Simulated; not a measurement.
# Angle-resolved view of monolayer SrIF, part 3 of 4

Wanted: the bands by layer, the work function or ionisation potential, and valence spectra of monolayer SrIF.

DFT, PBEsol, plane-wave PAW, default files, scalar-relativistic (the session's first sound run).

So far, gap on the k-mesh (eV): step 3 (relaxing the atoms) 4.48.

### Step 4. Bands by layer (continued)

Table of broadened DOS, unweighted empty DOS by E, zero at the valence-band maximum; read off at these points:

| E (eV) | broadened DOS, unweighted empty DOS (states/eV/cell) |
| --- | --- |
| 3.500 | 1.5e-5 |
| 3.750 | 7.4e-4 |
| 4.000 | 0.0133 |
| 4.250 | 0.0874 |
| 4.500 | 0.336 |
| 4.750 | 1.09 |
| 5.000 | 3.17 |
| 5.250 | 5.87 |
| 5.338 | 6.37 |
| 5.500 | 6.04 |
| 5.750 | 4.65 |
| 6.000 | 5.56 |

The spectra weight each projected shell by its atomic cross section (Dirac–Hartree–Slater) and angular factor, for linear light with the analyser at 0° from the polarisation. Broadening, on top of any smearing of the DOS itself: a Gaussian of 0.15 eV and a Lorentzian of 0.05 eV plus 0.08 times the binding energy (full widths), Fermi edge at 300 K. Each atom is damped by exp[−depth/(λ cos θ)], θ = 30° from the normal, λ from the universal curve. Curves are cut 10 eV under the photon energy, above any shell that the free atom's threshold puts out of reach, or at the lower edge of the window: 9.6 eV at 21.2 eV, 24.5 eV at 150 eV, 24.5 eV at 1253.6 eV, 24.5 eV at 1486.7 eV and 24.5 eV at 5414.7 eV. A star in tables and legends marks shells that hold the states left over by the projection (1.1 % of the filled ones), a stand-in for orbitals that the files don't project on. Dipole terms alone, which is rough above 3 keV; no background, satellites or final-state effects.

How the area divides among the shells (%):

| shell | 21.2 eV | 150 eV | 1253.6 eV | 1486.7 eV | 5414.7 eV |
| --- | --- | --- | --- | --- | --- |
| I 5s | 0.0 | 4.9 | 9.8 | 10.4 | 20.5 |
| I 5p | 65.7 | 3.7 | 21.1 | 22.2 | 29.1 |
| Sr 4p | 0.0 | 11.8 | 49.9 | 50.0 | 40.3 |
| F 2s | 0.0 | 23.1 | 15.6 | 14.5 | 9.1 |
| F 2p | 32.2 | 56.1 | 2.9 | 2.2 | 0.3 |
| Sr 4d* | 2.1 | 0.3 | 0.3 | 0.2 | 0.0 |

Cross sections used, in Mb an electron:

| shell | 21.2 eV | 150 eV | 1253.6 eV | 1486.7 eV | 5414.7 eV |
| --- | --- | --- | --- | --- | --- |
| I 5s | - | 0.030 | 0.0013 | 9.6e-4 | 8.5e-5 |
| I 5p | 1.9 | 0.016 | 0.0010 | 7.5e-4 | 4.8e-5 |
| Sr 4p | - | 0.046 | 0.0025 | 0.0018 | 7.3e-5 |
| F 2s | - | 0.17 | 0.0022 | 0.0014 | 4.0e-5 |
| F 2p | 2.0 | 0.16 | 2.3e-4 | 1.3e-4 | 1.0e-6 |
| Sr 4d* | 2.5 | 0.028 | 4.0e-4 | 2.4e-4 | 2.6e-6 |

Regions along c: top from 11.6 to 17.4 Å, middle from 9.3 to 11.6 Å. The top region's edge passes close to a layer, so the weights are only a guide.

States with weight above 0.08 nearest the zero at M of the zone, within the window kept, -4.8 to 7.1 eV (levels that the program groups as degenerate share a row):

| E (eV) | weight, total | weight, top | weight, middle |
| --- | --- | --- | --- |
| -4.77 | 2.00 | 0.06 | 1.88 |
| -3.85 | 2.00 | 0.07 | 1.86 |
| -3.53 | 2.00 | 0.01 | 1.98 |
| -1.71 | 2.00 | 0.98 | 0.04 |
| -1.70 | 2.00 | 0.97 | 0.06 |
| -0.57 | 2.00 | 0.93 | 0.14 |
| 5.10 | 2.00 | 0.89 | 0.22 |
| 6.61 | 2.00 | 0.61 | 0.77 |
| 7.05 | 2.00 | 0.62 | 0.75 |

States with weight above 0.08 nearest the zero at Γ of the zone, within the window kept, -4.8 to 7.1 eV (levels that the program groups as degenerate share a row):

| E (eV) | weight, total | weight, top | weight, middle |
| --- | --- | --- | --- |
| -4.62 | 1.00 | 0.07 | 0.86 |
| -4.57 | 2.00 | 0.06 | 1.88 |
| -4.30 | 1.00 | 0.04 | 0.92 |
| -3.54 | 2.00 | 0.03 | 1.94 |
| -1.26 | 1.00 | 0.47 | 0.06 |
| -0.81 | 1.00 | 0.44 | 0.12 |
| -0.08 | 2.00 | 0.99 | 0.03 |
| -0.05 | 2.00 | 0.98 | 0.04 |
| 4.48 | 1.00 | 0.43 | 0.14 |
| 4.71 | 1.00 | 0.39 | 0.20 |

States with weight above 0.08 nearest the zero at X of the zone, within the window kept, -4.8 to 7.1 eV (levels that the program groups as degenerate share a row):

| E (eV) | weight, total | weight, top | weight, middle |
| --- | --- | --- | --- |
| -4.29 | 2.00 | 0.08 | 1.83 |
| -4.15 | 2.00 | 0.05 | 1.91 |
| -4.07 | 2.00 | 0.08 | 1.84 |
| -1.92 | 2.00 | 0.93 | 0.14 |
| -0.62 | 2.00 | 0.95 | 0.10 |
| 0.00 | 2.00 | 0.98 | 0.03 |
| 5.29 | 2.00 | 0.80 | 0.41 |
| 5.67 | 2.00 | 0.75 | 0.49 |
| 6.76 | 2.00 | 0.61 | 0.76 |
| 6.90 | 2.00 | 0.67 | 0.67 |

The largest force component on a free atom is 0.074 eV/Å. The relaxation held a dispersion term that this run leaves out, so the two needn't agree; the term doesn't enter the levels.

### Step 5. With spin–orbit coupling

This step: DFT, PBEsol, plane-wave PAW, default files, with spin-orbit coupling.

Spin–orbit coupling splits and shifts levels of heavy atoms, so the bands are solved again with spinors.

Input file input.yaml:

```yaml
crystal:
  lattice:
    - [4.1284458058, 0.0, 0.0]
    - [0.0, 4.1284458058, 0.0]
    - [0.0, 0.0, 20.8657549463]
  atoms:
    - { symbol: I, position: [0.0, 0.5, 0.6434056259] }
    - { symbol: Sr, position: [0.5, 0.0, 0.5646012442] }
    - { symbol: F, position: [0.0, 0.0, 0.5] }
    - { symbol: F, position: [0.5, 0.5, 0.5] }
    - { symbol: Sr, position: [0.0, 0.5, 0.4353987558] }
    - { symbol: I, position: [0.5, 0.0, 0.3565943741] }
kpoints:
  mp_grid: { grid: [6, 6, 1] }
  band_path:
    path: [[0.5, 0.5, 0.0], [0.0, 0.0, 0.0], [0.5, 0.0, 0.0], [0.5, 0.5, 0.0]]
    npoints: 20
scf:
  occupations: { method: fermi_dirac, width: 0.02 }
  n_extra_bands: 20
hamiltonian:
  xc: pbesol
  pseudopotentials: { kind: paw_fr }
output:
  forces: true
  write_potential: true
  volumetric_format: []
  fatbands: true
magnetization:
  noncollinear: true
  spin_orbit: true
```

Launch:

```console
> dft run input.yaml --threads 2 --pin off --max-ram 6144MiB --backend cpu --events-out ev --progress --plain --runs-dir out
```

Numbers of over 12 decimals in the logs are rounded to 6 here.

Log:

```text
[...]
non-collinear run that drives no moment, with spin-orbit: no starting moment large enough to seed its density (crystal.atoms[].spin), no starting occupations that ask for one, no magnetisation constraint and no magnetic field, so the semilocal B_xc is pinned to zero
Crystal: 6 atoms, lattice volume = 355.637 Å³
Basis set: ecut = 420 eV, 6901 PW (Γ), exchange–correlation on 60×60×288 points (8 copies of the dense FFT grid, shifted against one another)
Bands: 88, of which v1, the nominal top of the filled ones, is band 68 counted from 1 (67 counted from 0)
Symmetry: 16 space group operations + 16 with time reversal
[...]
k-points: 10 of 36
Projection manifold: j_resolved (fully-relativistic pseudo-atomic orbitals)
[...]
SCF iter   1: F=—  HF=-23470.204298 eV  |F-HF|=—  |Δ(HF+E_count)|=         —  Δρ=3.67e-2  dr2=5.95e0  dr2_m=0.00e0 (ungated)  ethr=3.10e-3  |M|=0.00e0 ∫|m|=0.00e0 μB  |m|>n=0.0e0 m-floor=0.0e0 τ_xc=0.0e0  β_m=0.30  ⟨swp⟩=11.3  Hψ=2659  notcnv=0  defer=30
[...]
spin=Noncollinear: Resta preconditioning applied to the charge; magnetization (m_x, m_y, m_z) channels mix plain (no charge-response kernel on spin).
SCF iter   2: F=—  HF=-23468.708877 eV  |F-HF|=—  |Δ(HF+E_count)|=    1.50e0  Δρ=1.15e-2  dr2=6.65e-1  dr2_m=0.00e0 (ungated)  ethr=3.10e-3  |M|=0.00e0 ∫|m|=0.00e0 μB  |m|>n=0.0e0 m-floor=0.0e0 τ_xc=0.0e0  β_m=0.35  ⟨swp⟩=3.3  Hψ=789  notcnv=0  defer=144
[...]
SCF iter   8: F=-23468.592093 eV  HF=-23468.592093 eV  |F-HF|=6.71e-9  |Δ(HF+E_count)|=   7.13e-7  Δρ=4.32e-6  dr2=6.05e-8  dr2_m=0.00e0 (ungated)  ethr=1.47e-10  |M|=0.00e0 ∫|m|=0.00e0 μB  |m|>n=0.0e0 m-floor=0.0e0 τ_xc=0.0e0  ⟨swp⟩=25.1  Hψ=4974  notcnv=0
SCF 1 converged in 8 iterations: F = -23468.592093 eV  dr2 = 6.05e-8
[...]
SCF converged after 8 iterations
Magnetization: |M| = 0.0000 μB,  M = (+0.0000, +0.0000, +0.0000) μB
Absolute magnetization: 0.0000 μB (∫|m|)
  site 0: m = (+0.0000, +0.0000, +0.0000) μB, |m| = 0.0000 μB  (R = 1.38 Å)
  site 1: m = (+0.0000, +0.0000, +0.0000) μB, |m| = 0.0000 μB  (R = 1.02 Å)
  site 2: m = (+0.0000, +0.0000, +0.0000) μB, |m| = 0.0000 μB  (R = 1.02 Å)
  site 3: m = (+0.0000, +0.0000, +0.0000) μB, |m| = 0.0000 μB  (R = 1.02 Å)
  site 4: m = (+0.0000, +0.0000, +0.0000) μB, |m| = 0.0000 μB  (R = 1.02 Å)
  site 5: m = (+0.0000, +0.0000, +0.0000) μB, |m| = 0.0000 μB  (R = 1.38 Å)
Free energy (F): -23468.592093 eV
[...]
Internal energy: -23468.592093 eV  (E = F + TS)
E sigma→0 (E₀):  -23468.592093 eV
Fermi energy:    1.220715 eV
[...]
--- Forces (eV/Å), atoms counted from 1 ---
  atom   1  I      0.00000000     0.00000000     0.08026365
  atom   2  Sr    -0.00000000     0.00000000     0.03628317
  atom   3  F      0.00000000     0.00000000    -0.00000000
  atom   4  F      0.00000000     0.00000000    -0.00000000
  atom   5  Sr    -0.00000000     0.00000000    -0.03628317
  atom   6  I      0.00000000     0.00000000    -0.08026365
  max |Σ_I F_I| component: 5.05e-29 eV/Å
--- Band table (eV; the first three rows and the last of 10) ---
  k-point 0: bands = [... 64 lower, -0.9094, -0.9094, -0.8799, -0.8799, 3.3171, 3.3171, 3.5430, 3.5430, ... 16 higher]
  k-point 1: bands = [... 64 lower, -1.0817, -1.0817, -1.0418, -1.0418, 3.6884, 3.6884, 4.0293, 4.0293, ... 16 higher]
  k-point 2: bands = [... 64 lower, -1.0777, -1.0777, -1.0428, -1.0428, 4.0435, 4.0435, 4.1949, 4.1949, ... 16 higher]
  k-point 9: bands = [... 64 lower, -1.6547, -1.6547, -1.6547, -1.6547, 3.9335, 3.9335, 3.9335, 3.9335, ... 16 higher]
```

Elapsed: 8.1 min, on 2 threads of Arm Neoverse V1, shared host; peak memory 2.3 GiB; 16 min of CPU time.

This step gave:

* free energy: -23468.5921 eV
* Fermi energy: 1.221 eV
* gap on the k-mesh: 4.197 eV
* gap on the path: 4.197 eV
* least direct gap on the path: 4.197 eV
* valence top on path: 0 eV
* ionisation potential, upper face: 6.421 eV
* upper vacuum level less the lowest empty level (Kohn–Sham affinity): 2.224 eV
* ionisation potential, lower face: 6.421 eV

Electronic bands along the path, in eV, zero at the valence-band maximum; v1 is the highest filled band, c1 the lowest empty one:

| point | v4 | v3 | v2 | v1 |
| --- | --- | --- | --- | --- |
| M | -0.78 | -0.78 | -0.78 | -0.78 |
| halfway | -0.85 | -0.85 | -0.76 | -0.76 |
| Γ | -0.03 | -0.03 | 0.00 | 0.00 |
| halfway | -0.22 | -0.22 | -0.17 | -0.17 |
| X | -0.15 | -0.15 | -0.15 | -0.15 |
| halfway | -0.78 | -0.78 | -0.67 | -0.67 |
| M | -0.78 | -0.78 | -0.78 | -0.78 |

The two runs compared:

| quantity | this run | base run | difference |
| --- | --- | --- | --- |
| ionisation potential, upper face (eV) | 6.4211 | 6.7095 | -0.288 |
| upper vacuum level less the lowest empty level (Kohn–Sham affinity) (eV) | 2.2241 | 2.2289 | -0.00480 |
| gap on the k-mesh (eV) | 4.1970 | 4.4806 | -0.284 |

One result that differs is the gap on the k-mesh, 4.20 eV against 4.48 eV.

### Step 6. Before relaxation

This step: DFT, PBEsol, plane-wave PAW, default files, scalar-relativistic.

The unrelaxed cell shows how much of the result comes from relaxation.

Input file input.yaml:

```yaml
crystal:
  lattice:
    - [4.27610854, 0.0, 0.0]
    - [0.0, 4.27610854, 0.0]
    - [0.0, 0.0, 20.8657549463]
  atoms:
    - { symbol: I, position: [0.0, 0.5, 0.640559375] }
    - { symbol: Sr, position: [0.5, 0.0, 0.563610281] }
    - { symbol: F, position: [0.0, 0.0, 0.5] }
    - { symbol: F, position: [0.5, 0.5, 0.5] }
    - { symbol: Sr, position: [0.0, 0.5, 0.436389719] }
    - { symbol: I, position: [0.5, 0.0, 0.359440625] }
kpoints:
  mp_grid: { grid: [6, 6, 1] }
scf:
  occupations: { method: fermi_dirac, width: 0.02 }
  n_extra_bands: 11
hamiltonian:
  xc: pbesol
  pseudopotentials: { kind: paw }
output:
  forces: true
  write_potential: true
  volumetric_format: []
  efg: { contact_densities: true }
  dos:
    projected: true
    de: 0.05
    e_range: [-30, 12]
    method: { smearing: { sigma: 0.12, scheme: gaussian } }
  eigenstates:
    kpoints:
      - [0.5, 0.5, 0.0]
      - [0.475, 0.475, 0.0]
      - [0.45, 0.45, 0.0]
      - [0.425, 0.425, 0.0]
      - [0.4, 0.4, 0.0]
      - [0.375, 0.375, 0.0]
      # [... 40 more points ...]
      - [0.5, 0.42857143, 0.0]
      - [0.5, 0.46428571, 0.0]
    e_range: [-8.0, 6.0]
    unfold:
      supercell_matrix: [[1, 0, 0], [0, 1, 0], [0, 0, 1]]
      layers:
        axis: 3
        edges: [0.167739, 0.445623, 0.445723, 0.554277, 0.554377, 0.832261]
```

Log:

```text
[...]
Crystal: 6 atoms, lattice volume = 381.533 Å³
Basis set: ecut = 420 eV, 7469 PW (Γ), exchange–correlation on 60×60×288 points (8 copies of the dense FFT grid, shifted against one another)
Bands: 45, of which v1, the nominal top of the filled ones, is band 34 counted from 1 (33 counted from 0)
Symmetry: 16 space group operations
[...]
k-points: 10 of 36
[...]
SCF iter   1: F=—  HF=-23461.444355 eV  |F-HF|=—  |Δ(HF+E_count)|=         —  Δρ=4.69e-3  dr2=5.80e-2  ethr=1.77e-3  ⟨swp⟩=15.3  Hψ=3128  notcnv=0  defer=1
[...]
SCF iter   8: F=-23461.433154 eV  HF=-23461.433154 eV  |F-HF|=1.89e-9  |Δ(HF+E_count)|=   1.89e-7  Δρ=5.77e-7  dr2=1.22e-9  ethr=4.61e-11  ⟨swp⟩=13.7  Hψ=3354  notcnv=0
SCF 1 converged in 8 iterations: F = -23461.433154 eV  dr2 = 1.22e-9
[...]
SCF converged after 8 iterations
[...]
Free energy (F): -23461.433154 eV
[...]
Internal energy: -23461.433154 eV  (E = F + TS)
E sigma→0 (E₀):  -23461.433154 eV
Fermi energy:    0.676818 eV
[...]
--- Forces (eV/Å), atoms counted from 1 ---
  atom   1  I     -0.00000000    -0.00000000    -0.04584601
  atom   2  Sr     0.00000000     0.00000000    -0.15866281
  atom   3  F      0.00000000     0.00000000     0.00000000
  atom   4  F      0.00000000     0.00000000     0.00000000
  atom   5  Sr     0.00000000     0.00000000     0.15866281
  atom   6  I     -0.00000000    -0.00000000     0.04584601
  max |Σ_I F_I| component: 3.79e-29 eV/Å
[...]
atom   1  I  V_zz =    -8.272058   η = 0.0000   by run symmetry: allowed
            electrostatic potential = -8880.248321 V   contact ρ = 1601669.763238 e/Å³
  atom   2  Sr V_zz =    +3.708026   η = 0.0000   by run symmetry: allowed
            electrostatic potential = -5499.862914 V   contact ρ = 400379.644461 e/Å³
  atom   3  F  V_zz =    -0.392151   η = 0.0000   by run symmetry: allowed
            electrostatic potential = -729.984029 V   contact ρ = 3109.257914 e/Å³
  atom   4  F  V_zz =    -0.392151   η = 0.0000   by run symmetry: allowed
            electrostatic potential = -729.984029 V   contact ρ = 3109.257914 e/Å³
  atom   5  Sr V_zz =    +3.708026   η = 0.0000   by run symmetry: allowed
            electrostatic potential = -5499.862914 V   contact ρ = 400379.644461 e/Å³
  atom   6  I  V_zz =    -8.272058   η = 0.0000   by run symmetry: allowed
            electrostatic potential = -8880.248321 V   contact ρ = 1601669.763238 e/Å³
--- Band table (eV; the first three rows and the last of 10) ---
  k-point 0: bands = [... 30 lower, -1.6778, -1.6778, -1.6514, -1.6514, 2.9268, 3.0567, 3.3342, 3.8862, ... 7 higher]
  k-point 1: bands = [... 30 lower, -2.1589, -2.0695, -1.6680, -1.6412, 3.3441, 3.4375, 3.8944, 4.2467, ... 7 higher]
  k-point 2: bands = [... 30 lower, -2.1682, -2.0635, -1.6438, -1.6233, 3.6751, 3.8359, 4.3436, 4.4732, ... 7 higher]
  k-point 9: bands = [... 30 lower, -3.0214, -3.0214, -1.9984, -1.9984, 3.5453, 3.5453, 4.9952, 4.9952, ... 7 higher]
```

The job ended after 30 s (2 threads; peak memory 0.84 GiB; 58 s of CPU time).

Numbers from this step:

- free energy: -23461.4332 eV
- Fermi energy: 0.6768 eV
- gap on the k-mesh: 4.549 eV
- share of occupied states in no projected shell: 0.0103 of the occupied states in the window
- ionisation potential, upper face: 6.831 eV
- upper vacuum level less the lowest empty level (Kohn–Sham affinity): 2.281 eV
- ionisation potential, lower face: 6.831 eV

A(k,E), total over k along the path and E. Zero: valence-band maximum.

Ten even steps from '0' (0.08 eV⁻¹) to '9' (5.95 eV⁻¹), each cell a mean:
```
776566776676567886568965566677
334444689765556789865456665433
111223455544444555566666421111
333332223543334443333332233333
000000000124443100000000000000
000000000000000000000000000000
000000000000000000000000000000
000000000000000000000000000000
000000000000000000000000000000
000000000000000000000000000000
000000000000000000000000000000
000000000001110000000000000000
111111112467776444444443211111
333445799864446764444445654333
556776532222222234321112245655
443211000000000001233333333344
000000000000000000000000000000
111111111111111110000000111111
776654444444444444444445566677
333456777766666777889987654333
333222222222222211111111222333
000000000000000000000000000000
```
Columns: k along the path (Å⁻¹) from 0 to 2.51; rows upwards: E (eV) from -5.40 to 7.14.

Peaks of A(k,E) at the labelled points: for each region the eleven nearest the zero at most, each over 6 % of that point's highest, and the highest may be left out; weight and spread sum the levels within three half widths or 0.3 eV, so near peaks share levels. Peaks of the spectral function, the first 40 of 52 rows:

| point | weight on | E (eV) | A (1/eV) | weight near the peak | rms spread of levels (eV) |
| --- | --- | --- | --- | --- | --- |
| M | total | -4.42 | 3.493 | 2 | 0 |
| M | total | -3.48 | 4.96 | 4 | 0.117 |
| M | total | -1.42 | 6.517 | 4 | 0.017 |
| M | total | -0.38 | 3.459 | 2 | 0 |
| M | total | 5.16 | 3.335 | 2 | 0 |
| M | total | 6.66 | 4.463 | 4 | 0.169 |
| M | total | 6.96 | 4.909 | 6 | 0.296 |
| M | top | -1.42 | 3.126 | 1.943 | 0.017 |
| M | top | -0.38 | 1.589 | 0.925 | 0 |
| M | top | 5.16 | 1.458 | 0.886 | 0 |
| M | top | 6.64 | 1.352 | 1.093 | 0.168 |
| M | top | 6.96 | 1.367 | 1.876 | 0.313 |
| M | middle | -4.42 | 3.258 | 1.886 | 0 |
| M | middle | -3.4 | 4.671 | 3.817 | 0.117 |
| M | middle | 5.18 | 0.42 | 0.228 | 0 |
| M | middle | 6.94 | 2.174 | 2.24 | 0.257 |
| Γ | total | -4.2 | 5.449 | 4 | 0.129 |
| Γ | total | -3.32 | 3.615 | 2 | 0 |
| Γ | total | -0.96 | 2.228 | 2 | 0.217 |
| Γ | total | -0.5 | 2.825 | 6 | 0.362 |
| Γ | total | -0.04 | 6.671 | 5 | 0.201 |
| Γ | total | 4.64 | 3.531 | 3 | 0.17 |
| Γ | total | 5.52 | 2.535 | 3 | 0.394 |
| Γ | total | 5.94 | 2.856 | 4 | 0.347 |
| Γ | total | 6.34 | 3.929 | 4 | 0.315 |
| Γ | total | 6.84 | 3.194 | 6 | 0.402 |
| Γ | top | -4.22 | 0.235 | 0.164 | 0.128 |
| Γ | top | -0.96 | 1.017 | 0.907 | 0.217 |
| Γ | top | -0.04 | 3.25 | 2.405 | 0.195 |
| Γ | top | 4.66 | 1.467 | 1.271 | 0.17 |
| Γ | top | 5.52 | 1.029 | 1.218 | 0.388 |
| Γ | top | 5.94 | 0.99 | 1.428 | 0.359 |
| Γ | top | 6.34 | 1.276 | 1.215 | 0.299 |
| Γ | middle | -4.2 | 4.98 | 3.671 | 0.128 |
| Γ | middle | -3.32 | 3.444 | 1.942 | 0 |
| Γ | middle | 4.62 | 0.579 | 0.45 | 0.162 |
| Γ | middle | 6.3 | 0.937 | 0.931 | 0.31 |
| X | total | -3.86 | 8.678 | 6 | 0.067 |
| X | total | -1.6 | 3.399 | 2 | 0 |
| X | total | -0.4 | 3.928 | 4 | 0.208 |

From the valence-band maximum. The planar mean, electrostatic potential by z:

| z (Å) | planar mean, electrostatic potential (eV) |
| --- | --- |
| 0 | 6.83 |
| 1 | 6.83 |
| 2 | 6.83 |
| 3 | 6.83 |
| 4 | 6.83 |
| 5 | 6.80 |
| 6 | 6.28 |
| 7 | 1.25 |
| 8 | -1.16 |
| 9 | -9.01 |
| 10 | -1.47 |
| 11 | -0.863 |
| 12 | -7.81 |
| 13 | -0.634 |
| 14 | 1.78 |
| 15 | 6.46 |
| 16 | 6.81 |
| 17 | 6.83 |
| 18 | 6.83 |
| 19 | 6.83 |
| 20 | 6.83 |

Levels are drawn here with a half width of 0.2 eV, so heights of A(k,E) don't compare between steps with other widths.

Side by side:

| quantity | this run | base run | difference |
| --- | --- | --- | --- |
| ionisation potential, upper face (eV) | 6.8308 | 6.7095 | 0.121 |
| upper vacuum level less the lowest empty level (Kohn–Sham affinity) (eV) | 2.2815 | 2.2289 | 0.0526 |
| gap on the k-mesh (eV) | 4.5493 | 4.4806 | 0.0686 |

The two runs differ clearly in the upper vacuum level less the lowest empty level (Kohn–Sham affinity): 2.28 eV against 2.23 eV.

[end of part 3 of 4]

[Logs are printed without paths, hosts, clocks, repeated set-up lines and the standing remarks that a program may print on its own settings, such as how far it seeks lower states.]

[Hosts, paths, dates, database ids (printed as entryN), source tags and the programs' standing remarks are cut or masked in the printed files.]

[Maps of the electrostatic potential energy from the program leave out the sawtooth potential of an applied field or a dipole correction, so their vacuum need not be flat; work functions include it.]
